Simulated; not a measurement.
## Zn_Se in ZnSe (F-43m), charge −2

How does the lattice of ZnSe (F-43m) respond to Zn_Se at charge −2, and which states lie at the filling edge? The model is a cell of 54 host atoms with 1 Se taken out and 1 Zn put in.

Program: an electronic-structure code. Level of theory: plane-wave PAW DFT, r2SCAN; relaxation and single points of a defect supercell at fixed charge in a uniform background. Results are calculated unless marked as measured.

## 1. Set-up

The cell holds 54 atoms: 28 Zn and 26 Se. Its edges and angles: a = 12.017 Å, b = 12.017 Å, c = 12.017 Å, α = 60.0°, β = 60.0°, γ = 60.0°. It derives from ZnSe (space group F-43m). Nearest the centre at fractional (0.417, 0.417, 0.417): Zn28 at 0.00 Å, Zn45 at 2.45 Å, Zn33 at 2.45 Å, Zn29 at 2.45 Å, Zn27 at 2.45 Å, Se46 at 4.01 Å, Se34 at 4.01 Å, Se30 at 4.01 Å. The cell carries charge −2.

Structure file:

```xyz
54
Lattice="0.0000 8.4973 8.4973 8.4973 0.0000 8.4973 8.4973 8.4973 0.0000" Properties=species:S:1:pos:R:3 pbc="T T T"
Zn    0.0000    0.0000    0.0000
Se    1.4162    1.4162    1.4162
Zn    2.8324    2.8324    0.0000
Se    4.2487    4.2487    1.4162
Zn    5.6649    5.6649    0.0000
Se    7.0811    7.0811    1.4162
Zn    2.8324    0.0000    2.8324
Se    4.2487    1.4162    4.2487
Zn    5.6649    2.8324    2.8324
Se    7.0811    4.2487    4.2487
Zn    8.4973    5.6649    2.8324
Se    9.9135    7.0811    4.2487
Zn    5.6649    0.0000    5.6649
Se    7.0811    1.4162    7.0811
Zn    8.4973    2.8324    5.6649
Se    9.9135    4.2487    7.0811
Zn   11.3298    5.6649    5.6649
Se   12.7460    7.0811    7.0811
Zn    0.0000    2.8324    2.8324
Se    1.4162    4.2487    4.2487
Zn    2.8324    5.6649    2.8324
Se    4.2487    7.0811    4.2487
Zn    5.6649    8.4973    2.8324
Se    7.0811    9.9135    4.2487
Zn    2.8324    2.8324    5.6649
Se    4.2487    4.2487    7.0811
Zn    5.6649    5.6649    5.6649
Zn    7.0811    7.0811    7.0811
Zn    8.4973    8.4973    5.6649
Se    9.9135    9.9135    7.0811
Zn    5.6649    2.8324    8.4973
Se    7.0811    4.2487    9.9135
Zn    8.4973    5.6649    8.4973
Se    9.9135    7.0811    9.9135
Zn   11.3298    8.4973    8.4973
Se   12.7460    9.9135    9.9135
Zn    0.0000    5.6649    5.6649
Se    1.4162    7.0811    7.0811
Zn    2.8324    8.4973    5.6649
Se    4.2487    9.9135    7.0811
Zn    5.6649   11.3298    5.6649
Se    7.0811   12.7460    7.0811
Zn    2.8324    5.6649    8.4973
Se    4.2487    7.0811    9.9135
Zn    5.6649    8.4973    8.4973
Se    7.0811    9.9135    9.9135
Zn    8.4973   11.3298    8.4973
Se    9.9135   12.7460    9.9135
Zn    5.6649    5.6649   11.3298
Se    7.0811    7.0811   12.7460
Zn    8.4973    8.4973   11.3298
Se    9.9135    9.9135   12.7460
Zn   11.3298   11.3298   11.3298
Se   12.7460   12.7460   12.7460
```

Screening for the image-charge correction: ε∞ = 7.48, ε0 = 10.54, computed on the host (DFPT, PBEsol, on the r2SCAN cell), and a cell off the functional's own equilibrium shifts the ionic part.

The cell's shortest repeat is 12.0 Å.

## 2. Relaxation, r2SCAN

Random displacements of about 0.05 Å break the site symmetry at the start, so that the relaxation can reach a distorted minimum if there is one. Forces are taken at one point at (¼, ¼, ¼). The cell holds 2 electrons more than the neutral one, with a uniform background that keeps it neutral on the whole.

qm2.relax/input.yaml

```yaml
crystal:
  lattice:
    - [0.0, 2.8324425, 2.8324425]
    - [2.8324425, 0.0, 2.8324425]
    - [2.8324425, 2.8324425, 0.0]
  atoms:
    - { symbol: Zn, position: [0.0, 0.0, 0.0] }
    - { symbol: Se, position: [0.25, 0.25, 0.25] }
  supercell: [3, 3, 3]
  defects: [{ substitution: { at: 27, symbol: Zn } }]
total_charge: -2
basis:
  ecutwfc: 500
  xc_grid: 2
hamiltonian:
  xc: r2scan
  pseudopotentials: { kind: paw, paw: { folder: soft_1 } }
kpoints:
  mp_grid: { grid: [1, 1, 1], shift: [0.25, 0.25, 0.25] }
scf:
  occupations: { method: fixed }
  max_iter: 80
output:
  forces: true
  charged_corrections: { epsilon: 7.48, static_epsilon: 10.54 }
relax:
  f_tol: 0.02
  max_steps: 80
  random_displacement: { amplitude: 0.05, seed: 5298 }
checkpoint:
  write: "../qm2.relax.run"
  compress: false
  write_wavefunctions: true
  write_every: 100000
```

Started as:

```console
$ dft run input.yaml --threads 5 --pin off --max-ram 37683MiB --backend cuda --events-out ev --progress --plain --runs-dir out
```

Numbers of over 12 decimals in the logs are rounded to 6 here.

The program printed:

```text
[... repeated set-up lines and file paths are left out, and long positions are rounded to six places ...]
Engine: dft, x86_64-unknown-linux-gnu
Pseudopotentials: kind: paw
Pseudopotential: Zn, paw, valence charge 12, recommended cutoff 500 eV (meta_gga), soft_1/Zn.paw
Pseudopotential: Se, paw, valence charge 16, recommended cutoff 500 eV (meta_gga), soft_1/Se.paw
Functional definition: r2SCAN
  parameter k0 = 0.174
  parameter k1 = 0.065
  parameter a1 = 4.9479
  exchange = r2scan_x(k0 = k0, k1 = k1, a1 = a1)
  correlation = r2scan_c
device memory: the entry about to start is reckoned to put 6.5 GiB on a device that reports 78.6 GiB free
GPU FFT provider: cuFFT
GPU libraries: cuBLAS 13.8.2, cuFFT 12.4.0, cuSOLVER 12.3.4
Crystal: 54 atoms, lattice volume = 1227.092 Å³
Basis set: ecut = 500 eV, 30923 PW (Γ), exchange–correlation on 180×180×180 points (8 copies of the dense FFT grid, shifted against one another)
Bands: 453, of which v1, the nominal top of the filled ones, is band 377 counted from 1 (376 counted from 0)
Symmetry: 1 space group operations
k-points: 1
Non-local potential: Zn, projectors of the file, l = 0: 2, l = 1: 2, l = 2: 3, l = 3: 1
Non-local potential: Se, projectors of the file, l = 0: 2, l = 1: 2, l = 2: 3, l = 3: 1
PAW form: soft (Blöchl's): semilocal exchange-correlation on the pseudo side does not see the compensation charge
PAW frozen core: Zn, regenerated for the run's functional (the file was generated under x = pbe(κ = 0.804, μ = 0.219515), c = pbe(β = 0.066725))
PAW frozen core: Se, regenerated for the run's functional (the file was generated under x = pbe(κ = 0.804, μ = 0.219515), c = pbe(β = 0.066725))
PAW one-centre angular grid: Zn, 590 points (default); XC on 160 Gauss nodes
PAW one-centre angular grid: Se, 590 points (default); XC on 160 Gauss nodes
Initial density: superposition of atomic densities (chi_scale 0.1, normalization cell, long waves kept (reshape's long-wave potential 0.35 eV rms))
Initial wavefunctions: pseudopotential atomic-orbital guess
GPU buffer pool allocated for 729000 grid points (all kernels)
GPU transforms: local potential and band sums: pruned to the plane-wave sphere, on 90×90×90
Functional: x = r2scan, c = r2scan; τ floored in thin density (d = 2e-4 eV/Å³)
SCF iter   1: F=—  HF=-235584.204691 eV  |F-HF|=—  |Δ(HF+E_count)|=         —  Δρ=6.65e-2  dr2=6.01e1  dr2_τ=1.86e-1  ethr=3.10e-3  ⟨swp⟩=5.0  Hψ=1515  notcnv=0  defer=73
preconditioner: auto → Resta (q_TF=auto, 2.516 Å⁻¹)  ε∞=4.5  [insulator: Δε(μ)=0.078 eV  Ē_g=12.599 eV  n_scr=330 (ndim 8)  ℏωp=23.6 eV  f_vac=0.056  ε∞_Penn≈4.5]
SCF iter   2: F=—  HF=-235572.647804 eV  |F-HF|=—  |Δ(HF+E_count)|=    1.16e1  Δρ=2.27e-2  dr2=8.80e0  dr2_τ=8.02e-2  ethr=3.10e-3  ⟨swp⟩=3.0  Hψ=730  notcnv=0  defer=73
SCF iter   3: F=—  HF=-235571.497361 eV  |F-HF|=—  |Δ(HF+E_count)|=    1.15e0  Δρ=1.55e-2  dr2=3.35e0  dr2_τ=4.53e-2  ethr=1.17e-3  ⟨swp⟩=3.0  Hψ=732  notcnv=0  defer=72
SCF iter   4: F=—  HF=-235570.981858 eV  |F-HF|=—  |Δ(HF+E_count)|=   5.16e-1  Δρ=6.54e-3  dr2=8.65e-1  dr2_τ=3.30e-3  ethr=4.44e-4  ⟨swp⟩=3.0  Hψ=605  notcnv=0  defer=74
SCF iter   5: F=—  HF=-235571.386066 eV  |F-HF|=—  |Δ(HF+E_count)|=   4.04e-1  Δρ=8.73e-3  dr2=2.76e0  dr2_τ=2.12e-2  ethr=1.15e-4  ⟨swp⟩=3.0  Hψ=651  notcnv=0  defer=74  recentre
SCF iter   6: F=—  HF=-235571.040291 eV  |F-HF|=—  |Δ(HF+E_count)|=   3.46e-1  Δρ=6.10e-3  dr2=1.39e0  dr2_τ=6.68e-3  ethr=1.15e-4  ⟨swp⟩=3.0  Hψ=494  notcnv=0  defer=74
SCF iter   7: F=—  HF=-235571.118533 eV  |F-HF|=—  |Δ(HF+E_count)|=   7.82e-2  Δρ=5.47e-3  dr2=8.92e-1  dr2_τ=9.27e-3  ethr=1.15e-4  ⟨swp⟩=2.0  Hψ=601  notcnv=0  defer=74
SCF iter   8: F=—  HF=-235571.089179 eV  |F-HF|=—  |Δ(HF+E_count)|=   2.94e-2  Δρ=4.58e-3  dr2=7.31e-1  dr2_τ=6.60e-4  ethr=1.15e-4  ⟨swp⟩=2.0  Hψ=387  notcnv=0  defer=70
SCF iter   9: F=—  HF=-235571.061839 eV  |F-HF|=—  |Δ(HF+E_count)|=   2.73e-2  Δρ=3.76e-3  dr2=5.62e-1  dr2_τ=1.14e-3  ethr=9.69e-5  ⟨swp⟩=2.0  Hψ=485  notcnv=0  defer=69
SCF iter  10: F=—  HF=-235571.032056 eV  |F-HF|=—  |Δ(HF+E_count)|=   2.98e-2  Δρ=3.15e-3  dr2=3.94e-1  dr2_τ=1.12e-3  ethr=7.46e-5  ⟨swp⟩=2.0  Hψ=387  notcnv=0  defer=69
SCF iter  11: F=—  HF=-235571.026362 eV  |F-HF|=—  |Δ(HF+E_count)|=   5.69e-3  Δρ=2.88e-3  dr2=3.28e-1  dr2_τ=1.20e-3  ethr=5.22e-5  ⟨swp⟩=2.0  Hψ=385  notcnv=0  defer=69
SCF iter  12: F=—  HF=-235571.045863 eV  |F-HF|=—  |Δ(HF+E_count)|=   1.95e-2  Δρ=5.71e-3  dr2=1.37e0  dr2_τ=6.10e-3  ethr=4.36e-5  ⟨swp⟩=2.0  Hψ=387  notcnv=0  defer=71  recentre
SCF iter  13: F=—  HF=-235571.060316 eV  |F-HF|=—  |Δ(HF+E_count)|=   1.45e-2  Δρ=6.05e-3  dr2=1.46e0  dr2_τ=6.51e-3  ethr=4.36e-5  ⟨swp⟩=2.0  Hψ=385  notcnv=0  defer=69
SCF iter  14: F=—  HF=-235571.022659 eV  |F-HF|=—  |Δ(HF+E_count)|=   3.77e-2  Δρ=8.85e-4  dr2=2.83e-2  dr2_τ=1.31e-4  ethr=4.36e-5  ⟨swp⟩=2.0  Hψ=387  notcnv=0  defer=70
SCF iter  15: F=—  HF=-235571.013819 eV  |F-HF|=—  |Δ(HF+E_count)|=   8.84e-3  Δρ=2.50e-3  dr2=2.62e-1  dr2_τ=1.06e-3  ethr=3.76e-6  ⟨swp⟩=1.0  Hψ=503  notcnv=0  defer=72
SCF iter  16: F=—  HF=-235571.017015 eV  |F-HF|=—  |Δ(HF+E_count)|=   3.20e-3  Δρ=4.18e-3  dr2=6.87e-1  dr2_τ=2.85e-3  ethr=3.76e-6  ⟨swp⟩=2.0  Hψ=388  notcnv=0  defer=69  recentre
SCF iter  17: F=—  HF=-235571.020812 eV  |F-HF|=—  |Δ(HF+E_count)|=   3.80e-3  Δρ=2.75e-3  dr2=2.94e-1  dr2_τ=1.06e-3  ethr=3.76e-6  ⟨swp⟩=2.0  Hψ=388  notcnv=0  defer=70
SCF iter  18: F=—  HF=-235571.017832 eV  |F-HF|=—  |Δ(HF+E_count)|=   2.98e-3  Δρ=1.93e-3  dr2=1.44e-1  dr2_τ=3.97e-4  ethr=3.76e-6  ⟨swp⟩=2.0  Hψ=388  notcnv=0  defer=69
SCF iter  19: F=—  HF=-235571.021249 eV  |F-HF|=—  |Δ(HF+E_count)|=   3.42e-3  Δρ=4.33e-3  dr2=7.37e-1  dr2_τ=3.38e-3  ethr=3.76e-6  ⟨swp⟩=2.0  Hψ=386  notcnv=0  defer=69  recentre
SCF iter  20: F=—  HF=-235571.020730 eV  |F-HF|=—  |Δ(HF+E_count)|=   5.19e-4  Δρ=1.92e-3  dr2=1.46e-1  dr2_τ=5.95e-4  ethr=3.76e-6  ⟨swp⟩=2.0  Hψ=386  notcnv=0  defer=69
SCF iter  21: F=—  HF=-235571.021478 eV  |F-HF|=—  |Δ(HF+E_count)|=   7.49e-4  Δρ=1.48e-3  dr2=8.32e-2  dr2_τ=3.79e-4  ethr=3.76e-6  ⟨swp⟩=1.0  Hψ=384  notcnv=0  defer=69
SCF iter  22: F=—  HF=-235571.022588 eV  |F-HF|=—  |Δ(HF+E_count)|=   1.11e-3  Δρ=4.95e-4  dr2=9.86e-3  dr2_τ=1.39e-4  ethr=3.76e-6  ⟨swp⟩=2.0  Hψ=385  notcnv=0  defer=69
SCF iter  23: F=—  HF=-235571.014740 eV  |F-HF|=—  |Δ(HF+E_count)|=   7.85e-3  Δρ=7.94e-4  dr2=2.46e-2  dr2_τ=8.24e-5  ethr=1.31e-6  ⟨swp⟩=1.0  Hψ=384  notcnv=0  defer=69  recentre
SCF iter  24: F=—  HF=-235571.014816 eV  |F-HF|=—  |Δ(HF+E_count)|=   7.59e-5  Δρ=1.20e-3  dr2=5.44e-2  dr2_τ=2.42e-4  ethr=1.31e-6  ⟨swp⟩=1.0  Hψ=384  notcnv=0  defer=69
[...]
relax step  14: F+E_penalty+E_count = -235572.84306014 eV  Δ(F+E_penalty+E_count) = -2.569e-3 eV  max|allowed force component| = 1.111e-1 eV/Å  Δτ_max = 0.2000 Å  (9 SCF iters, dr2 threshold 5.03e-7 eV, accepted)
relax step  15: F+E_penalty+E_count = -235572.85072879 eV  Δ(F+E_penalty+E_count) = -7.669e-3 eV  max|allowed force component| = 3.003e-2 eV/Å  Δτ_max = 0.0377 Å  (6 SCF iters, dr2 threshold 3.60e-6 eV, accepted)
relax step  16: F+E_penalty+E_count = -235572.85233604 eV  Δ(F+E_penalty+E_count) = -1.607e-3 eV  max|allowed force component| = 9.719e-2 eV/Å  Δτ_max = 0.1385 Å  (10 SCF iters, accepted)
relax step  17: F+E_penalty+E_count = -235572.85797940 eV  Δ(F+E_penalty+E_count) = -5.643e-3 eV  max|allowed force component| = 3.755e-2 eV/Å  Δτ_max = 0.0554 Å  (8 SCF iters, dr2 threshold 6.90e-7 eV, accepted)
relax step  18: F+E_penalty+E_count = -235572.85702721 eV  Δ(F+E_penalty+E_count) = +9.522e-4 eV  max|allowed force component| = 7.877e-2 eV/Å  Δτ_max = 0.0933 Å  (9 SCF iters, rejected (line search))
relax step  19: F+E_penalty+E_count = -235572.86021077 eV  Δ(F+E_penalty+E_count) = -2.231e-3 eV  max|allowed force component| = 1.833e-2 eV/Å  Δτ_max = 0.0453 Å  (9 SCF iters, accepted)
relax step  20: F+E_penalty+E_count = -235572.86064717 eV  Δ(F+E_penalty+E_count) = -4.364e-4 eV  max|allowed force component| = 1.353e-2 eV/Å  Δτ_max = 0.0365 Å  (9 SCF iters, accepted)
SCF iter   1: F=—  HF=-235572.845572 eV  |F-HF|=—  |Δ(HF+E_count)|=         —  Δρ=8.27e-4  dr2=7.91e-3  dr2_τ=1.32e-2  ethr=1.01e-5  ⟨swp⟩=6.0  Hψ=982  notcnv=0  defer=74
SCF iter   2: F=—  HF=-235572.858676 eV  |F-HF|=—  |Δ(HF+E_count)|=   1.31e-2  Δρ=3.84e-4  dr2=8.05e-4  dr2_τ=2.85e-5  ethr=1.05e-6  ⟨swp⟩=3.0  Hψ=756  notcnv=0  defer=74
SCF iter   3: F=—  HF=-235572.860289 eV  |F-HF|=—  |Δ(HF+E_count)|=   1.61e-3  Δρ=1.35e-4  dr2=1.15e-4  dr2_τ=2.43e-6  ethr=1.07e-7  ⟨swp⟩=2.0  Hψ=686  notcnv=0  defer=74
SCF iter   4: F=—  HF=-235572.860855 eV  |F-HF|=—  |Δ(HF+E_count)|=   5.66e-4  Δρ=5.59e-5  dr2=2.42e-5  dr2_τ=2.10e-7  ethr=1.52e-8  ⟨swp⟩=2.0  Hψ=725  notcnv=0  defer=71
SCF iter   5: F=—  HF=-235572.860861 eV  |F-HF|=—  |Δ(HF+E_count)|=   6.67e-6  Δρ=4.00e-5  dr2=1.20e-5  dr2_τ=1.26e-7  ethr=3.21e-9  ⟨swp⟩=2.0  Hψ=609  notcnv=0  defer=71
SCF iter   6: F=—  HF=-235572.860857 eV  |F-HF|=—  |Δ(HF+E_count)|=   4.34e-6  Δρ=7.12e-6  dr2=7.94e-7  dr2_τ=5.45e-9  ethr=1.60e-9  ⟨swp⟩=2.0  Hψ=579  notcnv=0  defer=71
SCF iter   7: F=—  HF=-235572.860857 eV  |F-HF|=—  |Δ(HF+E_count)|=   5.29e-7  Δρ=3.90e-6  dr2=1.34e-7  dr2_τ=2.56e-9  ethr=1.05e-10  ⟨swp⟩=2.0  Hψ=723  notcnv=0  defer=71
SCF iter   8: F=-235572.860857 eV  HF=-235572.860857 eV  |F-HF|=4.92e-8  |Δ(HF+E_count)|=   9.28e-9  Δρ=2.35e-6  dr2=4.04e-8  dr2_τ=6.34e-10  ethr=1.33e-11  ⟨swp⟩=5.0  Hψ=1530  notcnv=0
SCF 21 converged in 8 iterations: F = -235572.860857 eV  dr2 = 4.04e-8
relax step  21: F+E_penalty+E_count = -235572.86085737 eV  Δ(F+E_penalty+E_count) = -2.102e-4 eV  max|allowed force component| = 1.001e-2 eV/Å  Δτ_max = 0.0219 Å  (8 SCF iters, accepted)
NSCF: frozen V_eff on 1 k-points
the band table was solved once a step of the walk had ended and its energy, with any forces and stress, was formed, with the checks that follow a solve (2050 applications of the Hamiltonian). They found nothing against the state; [...]
iter 1 solved again at ethr=5.54e-12 eV; its pass at ethr=3.10e-3 eV (dr2=4.18e-8 eV) is discarded
SCF iter   1: F=—  HF=-235572.860857 eV  |F-HF|=—  |Δ(HF+E_count)|=         —  Δρ=2.35e-6  dr2=4.04e-8  dr2_τ=6.36e-10  ethr=5.54e-12  ⟨swp⟩=2.0  Hψ=1504  notcnv=0
SCF iter   2: F=-235572.860857 eV  HF=-235572.860857 eV  |F-HF|=6.46e-9  |Δ(HF+E_count)|=   8.67e-9  Δρ=1.01e-6  dr2=9.29e-9  dr2_τ=1.77e-10  ethr=5.36e-12  ⟨swp⟩=4.0  Hψ=1270  notcnv=0
SCF 22 converged in 2 iterations: F = -235572.860857 eV  dr2 = 9.29e-9
NSCF: frozen V_eff on 1 k-points
the band table was solved once a step of the walk had ended and its energy, with any forces and stress, was formed, with the checks that follow a solve (1582 applications of the Hamiltonian). They found nothing against the state; [...]
SCF converged after 2 iterations
Free energy (F): -235572.860857 eV
Harris-Foulkes:  -235572.860857 eV  (|F-HF|=6.46e-9)
Internal energy: -235572.860857 eV  (E = F + TS)
E sigma→0 (E₀):  -235572.860857 eV
Fermi energy:    8.054052 eV
--- Per-component energies (eV) ---
  E_band       = -10545.833905
  E_kinetic    = 7014.834117
  E_local      = -130502.876366  (includes V_loc(G=0)·N_el)
  E_nonlocal   = 13932.573724
  E_hartree    = 60108.014899
  E_xc         = -4075.766956
  E_vxc        = -3988.383471  (∫ρ·V_xc dr)
  E_paw        = -109341.377568  (= ΣΔE_a)
  E_vpaw       = -17417.883058  (= ΣTr[D̂ρ^β])
  E_aug_tail   = 0.001899  (compensation charges beyond the density's cutoff)
  E_vtau       = 199.867141  (kinetic-family band-sum trace: ∫τ·v_τ [+ j·A + Jᵃ·Aᵃ] dr)
  E_ewald      = -72657.267575
  E_core_change = -50.997032  (= ΣΔE_core)
  E_smearing   = -0.000000  (= −TS)
  E_closure    = 0.000000  (closes the sum)
  E_deformation_potential = -24.367230  (in the stress; not in F)
  Σ components = -235572.860857   (vs F -235572.860857, Δ=0.00e0)
--- Forces (eV/Å), atoms counted from 1 ---
  atom   1  Zn    -0.00011410     0.00007822    -0.00012189
  atom   2  Se     0.00127475     0.00315962    -0.00400278
  [... 23 atoms left out ...]
  atom  26  Se     0.00117015     0.00161877    -0.00096673
  atom  27  Zn    -0.00169489    -0.00064018     0.00094550
  atom  28  Zn     0.00652371    -0.00176921    -0.00356147
  atom  29  Zn    -0.00534038    -0.01001187     0.00476097
  atom  30  Se    -0.00319409     0.00207098     0.00057013
  [... 1 atom left out ...]
  atom  32  Se     0.00146660    -0.00300976     0.00067166
  atom  33  Zn     0.00165745     0.00539454     0.00288303
  atom  34  Se    -0.00197501    -0.00422593    -0.00402540
  [... 10 atoms left out ...]
  atom  45  Zn    -0.00009068     0.00336260     0.00310776
  atom  46  Se     0.00222554    -0.00509069    -0.00069573
  [... 8 atoms left out ...]
  max |Σ_I F_I| component: 2.24e-4 eV/Å
--- Charged-cell corrections in eV (Makov–Payne, q = -2.000 e, ε = 10.540) ---
  F (periodic)     = -235572.860857  (uncorrected; the corrections below are reported, never added to it)
  E_corr1          = +0.737149  (monopole, q²α_M/2εL)
  F Makov-Payne    = -235572.123709  (F + E_corr1; no measured alignment; for a localised charge, not one spread in a band: unchecked)
  no potential alignment in this run, which stands beside a crystal: run the host's input off dft write-host-input, and read the two finished runs by dft place-levels (neither reads a slab, a wire or a sheet, whose cell leaves a vacuum)
--- Band table (eV) ---
  k-point 0: bands = ["-41.4981", "-41.4969", "-41.4903", "-41.4899", [... 445 left out ...] "14.2333", "14.2849", "14.3222", "14.3865"]
--- Relaxed structure (21 steps of the walk, 19 accepted, 0 SCFs on fresh bases) ---
  F+E_penalty+E_count = -235572.86085737 eV   max|allowed force component| = 1.001e-2 eV/Å
  atoms:
    - { symbol: Zn, position: [-0.003010, 0.002090, -0.000118] }
    - { symbol: Se, position: [0.076442, 0.091983, 0.079523] }
    [... 23 atoms left out ...]
    - { symbol: Se, position: [0.409397, 0.419107, 0.075980] }
    - { symbol: Zn, position: [0.349019, 0.321420, 0.332027] }
    - { symbol: Zn, position: [0.413227, 0.435407, 0.382076] }
    - { symbol: Zn, position: [0.452275, 0.312316, 0.599444] }
    - { symbol: Se, position: [0.419100, 0.421294, 0.743762] }
    [... 1 atom left out ...]
    - { symbol: Se, position: [0.406423, 0.764476, 0.079557] }
    - { symbol: Zn, position: [0.331694, 0.662567, 0.343253] }
    - { symbol: Se, position: [0.415166, 0.757122, 0.415109] }
    [... 10 atoms left out ...]
    - { symbol: Zn, position: [0.647550, 0.309495, 0.386715] }
    - { symbol: Se, position: [0.755389, 0.416980, 0.419050] }
    [... 8 atoms left out ...]
```

The job ended after 29 s (1 × NVIDIA H100 80GB HBM3 with 5 threads of AMD EPYC 7R13 (Zen 3), shared host; peak memory 2.3 GiB; 45 s of CPU time).

Step by step:

| step | energy less that of the first step (eV) | largest force component (eV/Å) |
| --- | --- | --- |
| 1 | 0.0000 | 0.8485 |
| 2 | -0.8440 | 0.8317 |
| 3 | -1.2717 | 0.4481 |
| 4 | -1.4567 | 0.3440 |
| 5 | -1.5970 | 0.1603 |
| 6 | -1.6378 | 0.1313 |
| 7 | -1.7142 | 0.1673 |
| 8 | -1.7093 | 0.6672 |
| 9 | -1.7644 | 0.1397 |
| 10 | -1.7911 | 0.0843 |
| 11 | -1.8124 | 0.0724 |
| 12 | -1.8201 | 0.0770 |
| 13 | -1.8258 | 0.0416 |
| 14 | -1.8284 | 0.1111 |
| 15 | -1.8361 | 0.0300 |
| 16 | -1.8377 | 0.0972 |
| 17 | -1.8433 | 0.0375 |
| 18 | -1.8424 | 0.0788 |
| 19 | -1.8456 | 0.0183 |
| 20 | -1.8460 | 0.0135 |
| 21 | -1.8462 | 0.0100 |

Relaxation steps 8, 18 were tried and not accepted.

The atoms that moved most (Å, from the sites as typed, ahead of the random displacement, the mean shift of all atoms taken out):

| atom | dx | dy | dz | length |
| --- | --- | --- | --- | --- |
| Zn29 | -0.750 | 0.442 | 0.834 | 1.206 |
| Zn45 | 0.251 | 0.294 | -0.363 | 0.530 |
| Zn28 | -0.135 | -0.321 | 0.132 | 0.372 |
| Se44 | 0.224 | 0.066 | -0.212 | 0.315 |
| Zn7 | 0.090 | -0.180 | -0.043 | 0.206 |
| Se40 | -0.122 | 0.079 | -0.112 | 0.184 |
| Zn27 | -0.112 | 0.125 | 0.034 | 0.171 |
| Zn49 | 0.091 | 0.006 | -0.130 | 0.159 |

The largest force component ends at 0.0100 eV/Å, within the tolerance of 0.02 eV/Å. The energy fell by 1.85 eV, counted from the randomly displaced start.

Neighbours of Zn28 at the end:

| atom | distance (Å) |
| --- | --- |
| Zn33 | 2.267 |
| Zn27 | 2.276 |
| Zn29 | 2.429 |
| Zn45 | 2.456 |
| Se44 | 3.530 |
| Se32 | 3.802 |
| Se26 | 3.804 |
| Se10 | 3.841 |

(Continued in part 2 of 2.)

[Logs are printed without paths, hosts, clocks, repeated set-up lines and the standing remarks that a program may print on its own settings, such as how far it seeks lower states.]

[Hosts, paths, dates, database ids (printed as entryN), source tags and the programs' standing remarks are cut or masked in the printed files.]

[A defect's name tells the site on which it was built; relaxed atoms can leave that site.]

[For some hosts the program warned that the k-mesh of the response run may be too coarse for force constants and the static dielectric constant; such warnings are not shown here.]
